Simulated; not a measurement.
# BaS (Fm-3m): refractive index against wavelength

The refractive index of BaS (Fm-3m) below the direct gap (2.31 eV on the mesh) is read from one computed spectrum, n = √(Re ε).

Symmetry: Fm-3m, No. 225, cubic system. Conventional cell: a = 6.388 Å, b = 6.388 Å, c = 6.388 Å, α = 90.00°, β = 90.00°, γ = 90.00°. Ba on site a has 6 S at 3.19 Å as nearest neighbours. S on site b is surrounded by 6 Ba at 3.19 Å.

Method: PBE, independent particles, k-mesh 10×10×10 with interpolation inside its cells, Gaussian parameter 0.15 eV.

Launch of the response step: `dft run input.yaml --threads 4 --pin off --max-ram 8192MiB --backend cpu --events-out ev --progress --plain --runs-dir out`. The run took 4 s, on 4 threads of Intel(R) Xeon(R) 6975P-C (Granite Rapids), on a shared host.

```tsv
wavelength (nm)	photon energy E (eV)	n
3000	0.413	2.2915
2000	0.620	2.2992
1550	0.800	?
1310	0.946	2.3184
1064	1.165	2.3372
850	1.459	2.3719
```

In the single-oscillator model n² − 1 = E₀E_d/(E₀² − E²), so 1/(n² − 1) = E₀/E_d − E²/(E₀E_d) is linear in E².

Working, on the rows shown:

| x = E² (eV²) | y = 1/(n² − 1) |
| --- | --- |
| 0.170801 | 0.23524 |
| 0.384302 | 0.2333 |
| 0.895757 | 0.228573 |
| 1.35784 | 0.224089 |
| 2.12762 | 0.216174 |

Means: x̄ = 0.98727, ȳ = 0.22748. Σ(x − x̄)(y − ȳ) = -0.0241, Σ(x − x̄)² = 2.476. Slope = -0.0241 / 2.476 = -0.00973; intercept = ȳ − slope · x̄ = 0.23708. Turned back into n, the line misses the rows shown by at most 0.00094.

Question: What does the fit predict for the withheld row, and how well does it do?

Answer: At x = 0.63984 the line gives y = 0.23086, that is 2.3090. The run gave 2.3086, so the interpolation is off by 0.00045, 0.6 % of the range in the table.

Refitted with all rows, the slope is -0.009743 and the intercept 0.23711. These give E₀ = √(intercept/−slope) = 4.93 eV and E_d = E₀/intercept = 20.8 eV; E₀ is 2.1 times the direct gap. The electronic limit at long wavelengths, without lattice vibrations, is n = √(1 + 1/intercept) = 2.284. Excitons are left out and so are local fields; PBE gaps are as a rule too small. Spin-orbit coupling is left out.

[Logs are printed without paths, hosts, clocks, repeated set-up lines and the standing remarks that a program may print on its own settings, such as how far it seeks lower states.]
